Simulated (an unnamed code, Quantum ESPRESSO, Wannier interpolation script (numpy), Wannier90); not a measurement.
# Spin Hall response of ZnAg

Wanted: a Wannier model of ZnAg with spin–orbit coupling and its spin Hall conductivity.

Calculated with the unnamed code; PBE, plane waves, spinors with spin–orbit coupling; Wannier interpolation.

Report form: the programs' logs are mostly left out.

### Step 1. The structure

Symmetry: Cmmm, No. 65, orthorhombic system. Conventional cell: a = 3.102 Å, b = 4.599 Å, c = 4.429 Å, α = 90.00°, β = 90.00°, γ = 90.00°. Nearest to Zn lie 4 Ag at 2.70 Å and 4 Zn at 2.77 Å. Ag has 4 Zn at 2.70 Å and 4 Ag at 2.77 Å nearest. Farther neighbours are not listed.

Structure file:

```cif
data_structure
_symmetry_space_group_name_H-M 'P 1'
_symmetry_Int_Tables_number 1
_cell_length_a 2.7737
_cell_length_b 2.7737
_cell_length_c 4.4292
_cell_angle_alpha 90.000
_cell_angle_beta 90.000
_cell_angle_gamma 112.011
_cell_volume 31.59
loop_
_atom_site_label
_atom_site_type_symbol
_atom_site_fract_x
_atom_site_fract_y
_atom_site_fract_z
_atom_site_occupancy
Zn1 Zn 0.50000 0.50000 0.50000 1
Ag2 Ag 0.00000 0.00000 0.00000 1
```

The cell is taken from the Materials Project. The cell comes from a database of computed structures and need not be a phase that has been made.

### Step 2. Self-consistent run

Without spin–orbit coupling the spin Hall conductivity of a non-magnetic crystal vanishes, so the run uses two-component states. It also sets the energy scale for the windows of the Wannier step. A path through the zone is solved too, as a test for the model.

input.yaml

```yaml
crystal:
  lattice:
    - [1.55083222, -2.29968166, 0.0]
    - [1.55083222, 2.29968166, 0.0]
    - [0.0, 0.0, 4.42916164]
  atoms:
    - { symbol: Zn, position: [0.5, 0.5, 0.5] }
    - { symbol: Ag, position: [0.0, 0.0, 0.0] }
kpoints:
  mp_grid: { grid: [8, 8, 5] }
  band_path:
    path:
      - [0.0, 0.0, 0.0]
      - [-0.5, 0.5, 0.0]
      - [-0.3636931229, 0.6363068771, 0.0]
      - [0.3636931229, 0.3636931229, 0.0]
      - [0.0, 0.0, 0.0]
      - [0.0, 0.0, 0.5]
    npoints: 15
scf:
  occupations: { method: fermi_dirac, width: 0.05 }
  n_extra_bands: 15
  max_iter: 120
  lower_state_search: "off"
hamiltonian:
  xc: pbe
  pseudopotentials: { kind: paw_fr, paw: { folder: soft_1 } }
magnetization:
  noncollinear: true
  spin_orbit: true
output:
  write_bands: true
  eigenvalues: true
checkpoint:
  write: ck
```

Started as:

```bash
$ dft run input.yaml --threads 4 --pin off --max-ram 9216MiB --backend cpu --events-out ev --progress --plain --runs-dir out
```

Elapsed: 18 s, on 4 threads of Intel Xeon Platinum 8488C (Sapphire Rapids), shared host; peak memory 0.65 GiB; 43 s of CPU time.

This step gave:

| Property | Result |
| --- | --- |
| Fermi energy | 15.05 eV |

The run, held to time reversal, converged; its Fermi energy lies at 15.05 eV on this program's zero.

### Step 3. Wannier functions

Hall sums need up to millions of k-points, far too many to solve directly. Wannier functions carry the Hamiltonian from a coarse mesh to any point. States in the frozen window are kept exactly on the mesh, and the wide outer window gives the s and p orbitals states to project on.

Trial orbitals: Zn 4s, Zn 4p, Zn 3d, Ag 5s, Ag 5p and Ag 4d (36 spinor functions). The windows are counted from the Fermi energy of the run before: outer to 39.5 eV above it, frozen to 3.0 eV.

input.yaml, the sections that differ from step 2:

```yaml
kpoints:
  mp_grid: { grid: [8, 8, 5] }
checkpoint:
  read: ck
output:
  wannier:
    kmesh: [5, 5, 3]
    projections:
      - { species: Zn, l: s, shell: 4 }
      - { species: Zn, l: p, shell: 4 }
      - { species: Zn, l: d, shell: 3 }
      - { species: Ag, l: s, shell: 5 }
      - { species: Ag, l: p, shell: 5 }
      - { species: Ag, l: d, shell: 4 }
    seedname: w
    disentanglement:
      window: [5.24, 54.57]
      frozen_window: [5.24, 18.05]
      conv_tol: 1.0e-07
      mix: 1.0
    minimise: true
    stability_check: false
    conv_tol: 1.0e-05
    max_iter: 1500
    write_tb: true
# crystal, scf, hamiltonian, magnetization: as in step 2
```

The job ended after 23 s (4 threads; peak memory 0.8 GiB; 68 s of CPU time).

Read from the output:

* gauge-invariant spread: 21.35 Å²
* total spread: 34.97 Å²
* line searches of the spread: 39
* subspace iterations: 44

The run warns that some states missed the solver's threshold; the test on the path below shows whether that reached the model.

### Step 4. Sums over the zone

Now the model is summed over the zone. Several meshes show the convergence; the finer ones use the symmetry of the state to skip equivalent points.

A script picks the subspace from the projections, lowers the spread by a short descent, and takes spin and orbital operators from the orthonormalised projections. Pairs of states closer than 0.02 eV are damped in the spin and orbital sums (the key broadening serves the optics alone). Meshes are rounded to multiples of the Wannier mesh, and the results are averaged over the point group, which imposes its zeros and equalities. The tops of the windows are set anew from the energies on the Wannier mesh. The key l_leaves_out drops the listed p shells from the orbital operator. 

berry.in

```
seed = w
model = projections
fermi_energy = 15.04835
temperature = 100
threads = 4
electrons = 23
meshes = 20 20 12  45 45 27  70 70 42
reduce_mesh = true
outer_window = 5.24 52.91
frozen_window = 5.24 18.05
subspace_iterations = 15
spread_steps = 150
start = atomic
l_leaves_out = 2 5  # p shells of the metals
broadening = 0.1
bands_file = bands.tsv
path = 0 0 0  -0.5 0.5 0  -0.36369312 0.63630688 0  0.36369312 0.36369312 0  0 0 0  0 0 0.5
check_window = 1.5
```

Started as:

```bash
$ python berry.py berry.in
```

Run time: 81 s. Hardware: 4 threads; peak memory 0.39 GiB.

The model misses the run's bands near the Fermi energy by more than 50 meV r.m.s. or 400 meV, so its sums are not taken as properties.

This step gave:

```yaml
least_singular_value_of_the_projections: 0.08566
miss_along_the_path_near_the_fermi_energy_r_m_s: 0.07099 eV
miss_along_the_path_near_the_fermi_energy_largest: 0.2051 eV
```

### Step 5. Another try

One choice of the model is changed to see whether the results hang on it: a higher frozen window.

Edit berry.in of step 4 so:

```diff
@@ -6,6 +6,5 @@
 electrons = 23
-meshes = 20 20 12  45 45 27  70 70 42
+meshes = 20 20 12  45 45 27
 reduce_mesh = true
 outer_window = 5.24 52.91
-frozen_window = 5.24 18.05
 subspace_iterations = 15
@@ -15,2 +14,3 @@
 broadening = 0.1
+frozen_window = 5.24 21.05
 bands_file = bands.tsv
```

Started as:

```bash
$ python berry.py berry.in
```

The job ended after 31 s (4 threads; peak memory 0.38 GiB; 81 s of CPU time).

Numbers from this step:

```yaml
gauge_invariant_spread: 23.19 Å²
miss_along_the_path_near_the_fermi_energy_r_m_s: 0.1033 eV
miss_along_the_path_near_the_fermi_energy_largest: 0.6027 eV
total_spread: 37.57 Å²
```

The miss along the path goes from 71 to 103 meV r.m.s. That is beyond the limits, so its sums don't count.

### Step 6. Another try

One choice of the model is changed to see whether the results hang on it: a narrow outer window.

Edit berry.in of step 5 so:

```diff
@@ -8,3 +8,3 @@
 reduce_mesh = true
-outer_window = 5.24 52.91
+frozen_window = 5.24 18.05
 subspace_iterations = 15
@@ -14,3 +14,3 @@
 broadening = 0.1
-frozen_window = 5.24 21.05
+outer_window = 5.24 33.80
 bands_file = bands.tsv
```

Started as:

```bash
$ python berry.py berry.in
```

The job ended after 40 s (4 threads; peak memory 0.4 GiB).

Read from the output:

- gauge-invariant spread: 33.05 Å²
- miss along the path near the Fermi energy, r.m.s.: 0.1619 eV
- miss along the path near the Fermi energy, largest: 0.5060 eV
- total spread: 53.00 Å²

The miss along the path goes from 71 to 162 meV r.m.s. That is beyond the limits, so its sums don't count.

### Step 7. Outcome

| Property | Result |
| --- | --- |
| Hall conductivities | none obtained |

In words: No Hall value is taken from this chain: the model missed its limits, as told above.

[Logs and program files are shortened in this print: banners, set-up blocks, solver, clock and traceback lines can be left out without a mark of their own.]

[Logs are printed without paths, hosts, clocks, repeated set-up lines and the standing remarks that a program may print on its own settings, such as how far it seeks lower states.]

[Hosts, paths, dates, database ids (printed as entryN), source tags and the programs' standing remarks are cut or masked in the printed files.]

[Where a cell is said to come from a database of computed structures, the database is the Materials Project.]

[Lattice constants of own cells that a recipe calls measured were typed without a cited source.]

[This study's Quantum ESPRESSO runs used version 7.5.]
